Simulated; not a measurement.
## Ru_Al (0) in a 54-atom cell of AlN (F-43m)

How does the lattice of AlN (F-43m) respond to Ru_Al at charge 0, and which states lie at the filling edge? The model is a cell of 54 host atoms with 1 Al taken out and 1 Ru put in.

Program: an electronic-structure code. Level of theory: plane-wave PAW DFT, r2SCAN; relaxation and single points of a defect supercell. Results are calculated unless marked as measured.

## 1. The starting structure

The cell holds 54 atoms: 26 Al, 27 N and 1 Ru. Cell: a = 9.269 Å, b = 9.269 Å, c = 9.269 Å, α = 60.0°, β = 60.0°, γ = 60.0°. It derives from AlN (space group F-43m). Nearest the centre at fractional (0.333, 0.667, 0.667): Ru35 at 0.00 Å, N34 at 1.89 Å, N30 at 1.89 Å, N18 at 1.89 Å, N36 at 1.89 Å, Al23 at 3.09 Å, Al31 at 3.09 Å, Al5 at 3.09 Å.

Structure file:

```xyz
54
Lattice="0.0000 6.5542 6.5542 6.5542 0.0000 6.5542 6.5542 6.5542 0.0000" Properties=species:S:1:pos:R:3 pbc="T T T"
Al    0.0000    0.0000    0.0000
N     1.0924    1.0924    1.0924
Al    2.1847    2.1847    0.0000
N     3.2771    3.2771    1.0924
Al    4.3695    4.3695    0.0000
N     5.4618    5.4618    1.0924
Al    2.1847    0.0000    2.1847
N     3.2771    1.0924    3.2771
Al    4.3695    2.1847    2.1847
N     5.4618    3.2771    3.2771
Al    6.5542    4.3695    2.1847
N     7.6466    5.4618    3.2771
Al    4.3695    0.0000    4.3695
N     5.4618    1.0924    5.4618
Al    6.5542    2.1847    4.3695
N     7.6466    3.2771    5.4618
Al    8.7389    4.3695    4.3695
N     9.8313    5.4618    5.4618
Al    0.0000    2.1847    2.1847
N     1.0924    3.2771    3.2771
Al    2.1847    4.3695    2.1847
N     3.2771    5.4618    3.2771
Al    4.3695    6.5542    2.1847
N     5.4618    7.6466    3.2771
Al    2.1847    2.1847    4.3695
N     3.2771    3.2771    5.4618
Al    4.3695    4.3695    4.3695
N     5.4618    5.4618    5.4618
Al    6.5542    6.5542    4.3695
N     7.6466    7.6466    5.4618
Al    4.3695    2.1847    6.5542
N     5.4618    3.2771    7.6466
Al    6.5542    4.3695    6.5542
N     7.6466    5.4618    7.6466
Ru    8.7389    6.5542    6.5542
N     9.8313    7.6466    7.6466
Al    0.0000    4.3695    4.3695
N     1.0924    5.4618    5.4618
Al    2.1847    6.5542    4.3695
N     3.2771    7.6466    5.4618
Al    4.3695    8.7389    4.3695
N     5.4618    9.8313    5.4618
Al    2.1847    4.3695    6.5542
N     3.2771    5.4618    7.6466
Al    4.3695    6.5542    6.5542
N     5.4618    7.6466    7.6466
Al    6.5542    8.7389    6.5542
N     7.6466    9.8313    7.6466
Al    4.3695    4.3695    8.7389
N     5.4618    5.4618    9.8313
Al    6.5542    6.5542    8.7389
N     7.6466    7.6466    9.8313
Al    8.7389    8.7389    8.7389
N     9.8313    9.8313    9.8313
```

Known beforehand: the electronic dielectric constant, 4.64, and the static one, 8.51, computed on the host (DFPT, PBEsol, on the r2SCAN cell), and a cell off the functional's own equilibrium shifts the ionic part.

The cell's shortest repeat is 9.3 Å.

The total moment is held at 3 μB.

## 2. Relaxation, r2SCAN

Random displacements of about 0.05 Å break the site symmetry at the start, so that the relaxation can reach a distorted minimum if there is one. Forces are taken at one point at (¼, ¼, ¼). The moment is locked at 3 μB to get this spin state; other moments, where tried, are runs of their own.

Input file q0_M3.relax/input.yaml:

```yaml
crystal:
  lattice:
    - [0.0, 6.55418986, 6.55418986]
    - [6.55418986, 0.0, 6.55418986]
    - [6.55418986, 6.55418986, 0.0]
  atoms:
    - { symbol: Al, position: [0.0, 0.0, 0.0] }
    - { symbol: "N", position: [0.08333333, 0.08333333, 0.08333333] }
    - { symbol: Al, position: [0.0, 0.0, 0.33333333] }
    - { symbol: "N", position: [0.08333333, 0.08333333, 0.41666667] }
    - { symbol: Al, position: [0.0, 0.0, 0.66666667] }
    - { symbol: "N", position: [0.08333333, 0.08333333, 0.75] }
    - { symbol: Al, position: [0.0, 0.33333333, 0.0] }
    - { symbol: "N", position: [0.08333333, 0.41666667, 0.08333333] }
    - { symbol: Al, position: [0.0, 0.33333333, 0.33333333] }
    - { symbol: "N", position: [0.08333333, 0.41666667, 0.41666667] }
    - { symbol: Al, position: [0.0, 0.33333333, 0.66666667] }
    - { symbol: "N", position: [0.08333333, 0.41666667, 0.75] }
    - { symbol: Al, position: [0.0, 0.66666667, 0.0] }
    - { symbol: "N", position: [0.08333333, 0.75, 0.08333333] }
    - { symbol: Al, position: [0.0, 0.66666667, 0.33333333] }
    - { symbol: "N", position: [0.08333333, 0.75, 0.41666667] }
    - { symbol: Al, position: [0.0, 0.66666667, 0.66666667] }
    - { symbol: "N", position: [0.08333333, 0.75, 0.75] }
    - { symbol: Al, position: [0.33333333, 0.0, 0.0] }
    - { symbol: "N", position: [0.41666667, 0.08333333, 0.08333333] }
    - { symbol: Al, position: [0.33333333, 0.0, 0.33333333] }
    - { symbol: "N", position: [0.41666667, 0.08333333, 0.41666667] }
    - { symbol: Al, position: [0.33333333, 0.0, 0.66666667] }
    - { symbol: "N", position: [0.41666667, 0.08333333, 0.75] }
    - { symbol: Al, position: [0.33333333, 0.33333333, 0.0] }
    - { symbol: "N", position: [0.41666667, 0.41666667, 0.08333333] }
    - { symbol: Al, position: [0.33333333, 0.33333333, 0.33333333] }
    - { symbol: "N", position: [0.41666667, 0.41666667, 0.41666667] }
    - { symbol: Al, position: [0.33333333, 0.33333333, 0.66666667] }
    - { symbol: "N", position: [0.41666667, 0.41666667, 0.75] }
    - { symbol: Al, position: [0.33333333, 0.66666667, 0.0] }
    - { symbol: "N", position: [0.41666667, 0.75, 0.08333333] }
    - { symbol: Al, position: [0.33333333, 0.66666667, 0.33333333] }
    - { symbol: "N", position: [0.41666667, 0.75, 0.41666667] }
    - { symbol: Ru, position: [0.33333333, 0.66666667, 0.66666667], spin: 3.0 }
    - { symbol: "N", position: [0.41666667, 0.75, 0.75] }
    - { symbol: Al, position: [0.66666667, 0.0, 0.0] }
    - { symbol: "N", position: [0.75, 0.08333333, 0.08333333] }
    - { symbol: Al, position: [0.66666667, 0.0, 0.33333333] }
    - { symbol: "N", position: [0.75, 0.08333333, 0.41666667] }
    - { symbol: Al, position: [0.66666667, 0.0, 0.66666667] }
    - { symbol: "N", position: [0.75, 0.08333333, 0.75] }
    - { symbol: Al, position: [0.66666667, 0.33333333, 0.0] }
    - { symbol: "N", position: [0.75, 0.41666667, 0.08333333] }
    - { symbol: Al, position: [0.66666667, 0.33333333, 0.33333333] }
    - { symbol: "N", position: [0.75, 0.41666667, 0.41666667] }
    - { symbol: Al, position: [0.66666667, 0.33333333, 0.66666667] }
    - { symbol: "N", position: [0.75, 0.41666667, 0.75] }
    - { symbol: Al, position: [0.66666667, 0.66666667, 0.0] }
    - { symbol: "N", position: [0.75, 0.75, 0.08333333] }
    - { symbol: Al, position: [0.66666667, 0.66666667, 0.33333333] }
    - { symbol: "N", position: [0.75, 0.75, 0.41666667] }
    - { symbol: Al, position: [0.66666667, 0.66666667, 0.66666667] }
    - { symbol: "N", position: [0.75, 0.75, 0.75] }
  host:
    repeats: [3, 3, 3]
    atoms:
      - { symbol: Al, position: [0.0, 0.0, 0.0] }
      - { symbol: "N", position: [0.25, 0.25, 0.25] }
basis:
  ecutwfc: 500
  xc_grid: 2
hamiltonian:
  xc: r2scan
  pseudopotentials: { kind: paw, paw: { folder: soft_1 } }
kpoints:
  mp_grid: { grid: [1, 1, 1], shift: [0.25, 0.25, 0.25] }
magnetization:
  spin_polarized: true
  initial_magnetization: 3
  spin_locking: { lock_magnetization: hard }
scf:
  occupations: { method: fixed }
  max_iter: 100
output:
  forces: true
  charged_corrections:
    epsilon: 4.64
    static_epsilon: 8.51
    defect_position: [0.333333, 0.666667, 0.666667]
relax:
  f_tol: 0.02
  max_steps: 80
  random_displacement: { amplitude: 0.05, seed: 7765 }
checkpoint:
  write: "../q0_M3.relax.run"
  compress: false
  write_wavefunctions: true
  write_every: 100000
```

The run is started by

```console
$ dft run input.yaml --threads 4 --pin off --max-ram 7536MiB --backend cpu --events-out ev --progress --plain --runs-dir out
```

Numbers of over 12 decimals in the logs are rounded to 6 here.

What it wrote:

```text
[... repeated set-up lines and file paths are left out, and long positions are rounded to six places ...]
Warning: This run holds its total moment fixed (magnetization.spin_locking.lock_magnetization: hard) and mixes its density by anderson or broyden (scf.mixing.algorithm, typed or taken by auto). [...]
Engine: dft, aarch64-unknown-linux-gnu
Pseudopotentials: kind: paw
Pseudopotential: Al, paw, valence charge 3, recommended cutoff 500 eV (meta_gga), soft_1/Al.paw
Pseudopotential: N, paw, valence charge 5, recommended cutoff 500 eV (meta_gga), soft_1/N.paw
Pseudopotential: Ru, paw, valence charge 16, recommended cutoff 500 eV (meta_gga), soft_1/Ru.paw
Functional definition: r2SCAN
  parameter k0 = 0.174
  parameter k1 = 0.065
  parameter a1 = 4.9479
  exchange = r2scan_x(k0 = k0, k1 = k1, a1 = a1)
  correlation = r2scan_c
Crystal: 54 atoms, lattice volume = 563.102 Å³
Basis set: ecut = 500 eV, 14331 PW (Γ), exchange–correlation on 144×144×144 points (8 copies of the dense FFT grid, shifted against one another)
Bands: 170, of which v1, the nominal top of the filled ones, is band 115 counted from 1 (114 counted from 0)
Symmetry: 1 space group operations
k-points: 1
Non-local potential: Al, projectors of the file, l = 0: 2, l = 1: 2, l = 2: 1
Non-local potential: N, projectors of the file, l = 0: 2, l = 1: 2, l = 2: 1
Non-local potential: Ru, projectors of the file, l = 0: 3, l = 1: 2, l = 2: 2, l = 3: 1
PAW form: soft (Blöchl's): semilocal exchange-correlation on the pseudo side does not see the compensation charge
PAW frozen core: Al, regenerated for the run's functional (the file was generated under x = pbe(κ = 0.804, μ = 0.219515), c = pbe(β = 0.066725))
PAW frozen core: N, regenerated for the run's functional (the file was generated under x = pbe(κ = 0.804, μ = 0.219515), c = pbe(β = 0.066725))
PAW frozen core: Ru, regenerated for the run's functional (the file was generated under x = pbe(κ = 0.804, μ = 0.219515), c = pbe(β = 0.066725))
PAW one-centre angular grid: Al, 302 points (default); XC on 160 Gauss nodes
PAW one-centre angular grid: N, 302 points (default); XC on 160 Gauss nodes
PAW one-centre angular grid: Ru, 590 points (default); XC on 160 Gauss nodes
Initial density: superposition of atomic densities (chi_scale 0.1, normalization cell, long waves kept (reshape's long-wave potential 0.03 eV rms))
Starting moments: Σ|m| = 3 μB on 1 of 54 sites
Initial wavefunctions: pseudopotential atomic-orbital guess
Functional: x = r2scan, c = r2scan; τ floored in thin density (d = 2e-4 eV/Å³)
SCF iter   1: F=—  HF=-30435.349521 eV  |F-HF|=—  |Δ(HF+E_count)|=         —  Δρ=7.28e-2 (↑7.28e-2 ↓6.90e-2)  dr2=1.36e2  dr2_τ=3.87e0  dr2_m=1.00e0  M=3.000 μB ∫|m|=3.176 μB  β_m=1.20  ethr=3.10e-3  ⟨swp⟩=5.0  Hψ=1078  notcnv=0  defer=104
preconditioner: auto → Resta (q_TF=auto, 2.348 Å⁻¹)  ε∞=3.4  [insulator: Δε(μ)=0.042 eV  Ē_g=15.077 eV  n_scr=136 (ndim 8)  ℏωp=23.3 eV  f_vac=0.000  ε∞_Penn≈3.4]
spin=Collinear: Resta preconditioning applied to the charge; magnetization (m = ρ↑ − ρ↓) channel mixes plain (no charge-response kernel on spin).
SCF iter   2: F=—  HF=-30409.709034 eV  |F-HF|=—  |Δ(HF+E_count)|=    2.56e1  Δρ=3.58e-2 (↑3.58e-2 ↓3.55e-2)  dr2=3.44e1  dr2_τ=3.75e-1  dr2_m=3.28e-2  M=3.000 μB ∫|m|=3.116 μB  β_m=1.20  ethr=3.10e-3  ⟨swp⟩=3.0  Hψ=599  notcnv=0  defer=106  κ⁻¹=1.0e0(r=1)
SCF iter   3: F=—  HF=-30405.798931 eV  |F-HF|=—  |Δ(HF+E_count)|=    3.91e0  Δρ=1.89e-2 (↑1.86e-2 ↓1.89e-2)  dr2=5.57e0  dr2_τ=5.50e-2  dr2_m=2.17e-2  M=3.000 μB ∫|m|=3.109 μB  β_m=1.20  ethr=3.10e-3  ⟨swp⟩=2.0  Hψ=581  notcnv=0  defer=103  κ⁻¹=7.8e-2(r=2)
SCF iter   4: F=—  HF=-30406.356665 eV  |F-HF|=—  |Δ(HF+E_count)|=   5.58e-1  Δρ=1.22e-2 (↑1.20e-2 ↓1.22e-2)  dr2=1.65e0  dr2_τ=2.46e-2  dr2_m=5.64e-3  M=3.000 μB ∫|m|=3.092 μB  β_m=1.20  ethr=2.43e-3  ⟨swp⟩=3.0  Hψ=587  notcnv=0  defer=106  κ⁻¹=1.0e-2(r=3)
SCF iter   5: F=—  HF=-30406.539004 eV  |F-HF|=—  |Δ(HF+E_count)|=   1.82e-1  Δρ=6.07e-3 (↑5.38e-3 ↓6.07e-3)  dr2=3.49e-1  dr2_τ=6.95e-3  dr2_m=5.25e-3  M=3.000 μB ∫|m|=3.087 μB  β_m=1.20  ethr=7.22e-4  ⟨swp⟩=2.0  Hψ=246  notcnv=0  defer=106  κ⁻¹=3.0e-3(r=4)
SCF iter   6: F=—  HF=-30406.572011 eV  |F-HF|=—  |Δ(HF+E_count)|=   3.30e-2  Δρ=3.26e-3 (↑2.36e-3 ↓3.26e-3)  dr2=7.34e-2  dr2_τ=8.10e-4  dr2_m=2.19e-3  M=3.000 μB ∫|m|=3.084 μB  β_m=1.20  ethr=1.52e-4  ⟨swp⟩=2.5  Hψ=473  notcnv=0  defer=106  κ⁻¹=3.0e-4(r=5)
SCF iter   7: F=—  HF=-30406.572463 eV  |F-HF|=—  |Δ(HF+E_count)|=   4.52e-4  Δρ=2.27e-3 (↑1.85e-3 ↓2.27e-3)  dr2=3.77e-2  dr2_τ=3.02e-4  dr2_m=6.31e-4  M=3.000 μB ∫|m|=3.085 μB  β_m=1.20  ethr=3.21e-5  ⟨swp⟩=3.0  Hψ=534  notcnv=0  defer=107  κ⁻¹=1.1e-4(r=6)
SCF iter   8: F=—  HF=-30406.571520 eV  |F-HF|=—  |Δ(HF+E_count)|=   9.42e-4  Δρ=1.21e-3 (↑1.21e-3 ↓7.20e-4)  dr2=6.04e-3  dr2_τ=2.01e-4  dr2_m=1.71e-3  M=3.000 μB ∫|m|=3.088 μB  β_m=1.20  ethr=1.65e-5  ⟨swp⟩=3.0  Hψ=474  notcnv=0  defer=107  κ⁻¹=3.3e-5(r=7)
SCF iter   9: F=—  HF=-30406.579628 eV  |F-HF|=—  |Δ(HF+E_count)|=   8.11e-3  Δρ=1.30e-3 (↑7.77e-4 ↓1.30e-3)  dr2=6.12e-3  dr2_τ=2.61e-4  dr2_m=2.49e-3  M=3.000 μB ∫|m|=3.086 μB  β_m=1.20  ethr=2.64e-6  ⟨swp⟩=2.5  Hψ=574  notcnv=0  defer=107  κ⁻¹=1.3e-5(r=8)
[...]
relax step   5: F+E_penalty+E_count = -30408.89939430 eV  Δ(F+E_penalty+E_count) = -7.437e-3 eV  max|allowed force component| = 1.415e-1 eV/Å  Δτ_max = 0.0204 Å  (8 SCF iters, dr2 threshold 4.21e-6 eV, accepted)
relax step   6: F+E_penalty+E_count = -30408.90233679 eV  Δ(F+E_penalty+E_count) = -2.942e-3 eV  max|allowed force component| = 4.989e-2 eV/Å  Δτ_max = 0.0219 Å  (9 SCF iters, dr2 threshold 1.51e-6 eV, accepted)
relax step   7: F+E_penalty+E_count = -30408.90306032 eV  Δ(F+E_penalty+E_count) = -7.235e-4 eV  max|allowed force component| = 2.673e-2 eV/Å  Δτ_max = 0.0100 Å  (10 SCF iters, accepted)
relax step   8: F+E_penalty+E_count = -30408.90241591 eV  Δ(F+E_penalty+E_count) = +6.444e-4 eV  max|allowed force component| = 7.196e-2 eV/Å  Δτ_max = 0.0114 Å  (11 SCF iters, rejected (line search))
[...]
relax step   9: F+E_penalty+E_count = -30408.90321385 eV  Δ(F+E_penalty+E_count) = -1.535e-4 eV  max|allowed force component| = 7.697e-3 eV/Å  Δτ_max = 0.0030 Å  (11 SCF iters, accepted)
NSCF: frozen V_eff on 1 k-points
the band table was solved once a step of the walk had ended and its energy, with any forces and stress, was formed, with the checks that follow a solve (1923 applications of the Hamiltonian). They found nothing against the state; [...]
iter 1 solved again at ethr=9.45e-12 eV; its pass at ethr=3.10e-3 eV (dr2=2.16e-8 eV) is discarded
SCF iter   1: F=—  HF=-30408.903214 eV  |F-HF|=—  |Δ(HF+E_count)|=         —  Δρ=1.87e-6 (↑1.46e-6 ↓1.87e-6)  dr2=2.16e-8  dr2_τ=8.49e-10  dr2_m=3.38e-9  M=3.000 μB ∫|m|=3.138 μB  β_m=1.20  ethr=9.45e-12  ⟨swp⟩=1.0  Hψ=948  notcnv=0
SCF iter   2: F=-30408.903214 eV  HF=-30408.903214 eV  |F-HF|=3.23e-9  |Δ(HF+E_count)|=   1.68e-8  Δρ=1.57e-6 (↑9.91e-7 ↓1.57e-6)  dr2=1.31e-8  dr2_τ=3.32e-10  dr2_m=1.73e-9  M=3.000 μB ∫|m|=3.138 μB  ethr=9.44e-12  ⟨swp⟩=3.0  Hψ=806  notcnv=0
SCF 10 converged in 2 iterations: F = -30408.903214 eV  dr2 = 1.31e-8
NSCF: frozen V_eff on 1 k-points
the band table was solved once a step of the walk had ended and its energy, with any forces and stress, was formed, with the checks that follow a solve (1319 applications of the Hamiltonian). They found nothing against the state; [...]
SCF converged after 2 iterations
Stability not checked: this state was not tested for a lower state beside it, because the mixer in use, unlike msr1, does not test its closes by its own steps (another_mixer; see scf.mixing.algorithm and scf.lower_state_search)
Magnetization: 3.0000 μB (116.0000 up, 113.0000 down)
Absolute magnetization: 3.1414 μB (∫|ρ↑−ρ↓|, with the PAW one-centre terms)
Spin contamination: 0.0194 ħ² per cell (⟨S²⟩ above its minimum at these occupations)
Per-site moments (μB) at R_I (Å): [(0.000211776, 0.777492), (0.000287564, 0.778931), (9.312993938904668e-5, 0.779728), [... 51 left out ...]
Free energy (F): -30408.903214 eV
Harris-Foulkes:  -30408.903214 eV  (|F-HF|=3.23e-9)
Internal energy: -30408.903214 eV  (E = F + TS)
E sigma→0 (E₀):  -30408.903214 eV
Fermi energy:    9.166091 (↑ 9.166091, ↓ 8.876481) eV
--- Per-component energies (eV) ---
  E_band       = 75.566000
  E_kinetic    = 4703.843656
  E_local      = -8464.621405  (includes V_loc(G=0)·N_el)
  E_nonlocal   = 1585.066801
  E_hartree    = 3205.637794
  E_xc         = -2725.963876
  E_vxc        = -3386.489933  (∫ρ·V_xc dr)
  E_paw        = -19382.076912  (= ΣΔE_a)
  E_vpaw       = -958.709213  (= ΣTr[D̂ρ^β])
  E_aug_tail   = 0.000502  (compensation charges beyond the density's cutoff)
  E_vtau       = 185.200174  (kinetic-family band-sum trace: ∫τ·v_τ [+ j·A + Jᵃ·Aᵃ] dr)
  E_ewald      = -9328.117762
  E_core_change = -2.672012  (= ΣΔE_core)
  E_smearing   = -0.000000  (= −TS)
  E_closure    = 0.000000  (closes the sum)
  Σ components = -30408.903214   (vs F -30408.903214, Δ=0.00e0)
--- Forces (eV/Å), atoms counted from 1 ---
  atom   1  Al     0.00167934     0.00131471    -0.00059009
  atom   2  N      0.00003046    -0.00095127     0.00056278
  [... 2 atoms left out ...]
  atom   5  Al    -0.00011957    -0.00098376    -0.00014502
  [... 7 atoms left out ...]
  atom  13  Al    -0.00054088     0.00317584     0.00076413
  [... 4 atoms left out ...]
  atom  18  N      0.00488469    -0.00758691    -0.00090299
  [... 4 atoms left out ...]
  atom  23  Al     0.00143346    -0.00042659     0.00189258
  [... 6 atoms left out ...]
  atom  30  N     -0.00245795     0.00368045     0.00610866
  atom  31  Al     0.00208059     0.00055918    -0.00112654
  [... 2 atoms left out ...]
  atom  34  N     -0.00354414    -0.00117692    -0.00084253
  atom  35  Ru     0.00012257     0.00063080    -0.00151500
  atom  36  N     -0.00264077     0.00486214    -0.00088197
  [... 16 atoms left out ...]
  atom  53  Al     0.00120806     0.00052524     0.00092993
  [... 1 atom left out ...]
  max |Σ_I F_I| component: 1.42e-2 eV/Å
--- Band table (eV) ---
  k-point 0 ↑: bands = ["-67.0277", "-36.8965", "-36.2781", "-35.8546", [... 162 left out ...] "18.3920", "18.4360", "18.8303", "19.1858"]
  k-point 0 ↓: bands = ["-65.1761", "-34.6915", "-34.5313", "-33.9271", [... 162 left out ...] "18.4707", "18.4984", "18.9068", "19.2191"]
--- Relaxed structure (9 steps of the walk, 8 accepted, 0 SCFs on fresh bases) ---
  F+E_penalty+E_count = -30408.90321385 eV   max|allowed force component| = 7.697e-3 eV/Å
  atoms:
    - { symbol: Al, position: [0.000763, -0.000614, -0.001027] }
    - { symbol: N, position: [0.083870, 0.083374, 0.082294] }
    [... 2 atoms left out ...]
    - { symbol: Al, position: [-0.003192, 0.003100, 0.664176] }
    [... 7 atoms left out ...]
    - { symbol: Al, position: [-0.001472, 0.664337, 0.003437] }
    [... 4 atoms left out ...]
    - { symbol: N, position: [0.062160, 0.750939, 0.754232] }
    [... 4 atoms left out ...]
    - { symbol: Al, position: [0.335989, 0.005054, 0.663406] }
    [... 6 atoms left out ...]
    - { symbol: N, position: [0.418489, 0.402637, 0.756567] }
    - { symbol: Al, position: [0.334566, 0.665985, 0.001408] }
    [... 2 atoms left out ...]
    - { symbol: N, position: [0.421520, 0.757723, 0.402339] }
    - { symbol: Ru, position: [0.319510, 0.670846, 0.692154] }
    - { symbol: N, position: [0.432698, 0.757087, 0.752436] }
    [... 16 atoms left out ...]
    - { symbol: Al, position: [0.675584, 0.665155, 0.662171] }
    [... 1 atom left out ...]
```

Wall time 3.6 min (4 threads of Arm Neoverse V1, shared host); peak memory 1.9 GiB; 14 min of CPU time.

Step by step:

| step | energy less that of the first step (eV) | largest force component (eV/Å) |
| --- | --- | --- |
| 1 | 0.0000 | 2.8062 |
| 2 | -1.7789 | 1.1587 |
| 3 | -2.2457 | 0.8598 |
| 4 | -2.3044 | 0.2362 |
| 5 | -2.3118 | 0.1415 |
| 6 | -2.3148 | 0.0499 |
| 7 | -2.3155 | 0.0267 |
| 8 | -2.3149 | 0.0720 |
| 9 | -2.3157 | 0.0077 |

Relaxation step 8 was tried and not accepted.

The atoms that moved most (Å, from the sites as typed, ahead of the random displacement, the mean shift of all atoms taken out):

| atom | dx | dy | dz | length |
| --- | --- | --- | --- | --- |
| Ru35 | 0.195 | 0.077 | -0.066 | 0.220 |
| N36 | 0.063 | 0.122 | 0.148 | 0.202 |
| N18 | 0.035 | -0.110 | -0.136 | 0.178 |
| N30 | -0.048 | 0.056 | -0.083 | 0.111 |
| N34 | -0.043 | -0.061 | 0.079 | 0.109 |
| Al17 | -0.050 | -0.043 | -0.040 | 0.077 |
| Al53 | -0.039 | 0.030 | 0.045 | 0.067 |
| Al23 | 0.013 | -0.003 | 0.047 | 0.049 |

The largest force component ends at 0.0077 eV/Å, within the tolerance of 0.02 eV/Å. The energy fell by 2.32 eV, counted from the randomly displaced start.

Neighbours of Ru35 at the end:

| atom | distance (Å) |
| --- | --- |
| N18 | 1.964 |
| N36 | 1.981 |
| N30 | 2.040 |
| N34 | 2.195 |
| Al31 | 2.916 |
| Al13 | 2.933 |
| Al25 | 3.006 |
| Al5 | 3.044 |
| Al23 | 3.049 |

(Continued in part 2 of 2.)

[Logs are printed without paths, hosts, clocks, repeated set-up lines and the standing remarks that a program may print on its own settings, such as how far it seeks lower states.]

[Hosts, paths, dates, database ids (printed as entryN), source tags and the programs' standing remarks are cut or masked in the printed files.]

[A defect's name tells the site on which it was built; relaxed atoms can leave that site.]

[For some hosts the program warned that the k-mesh of the response run may be too coarse for force constants and the static dielectric constant; such warnings are not shown here.]
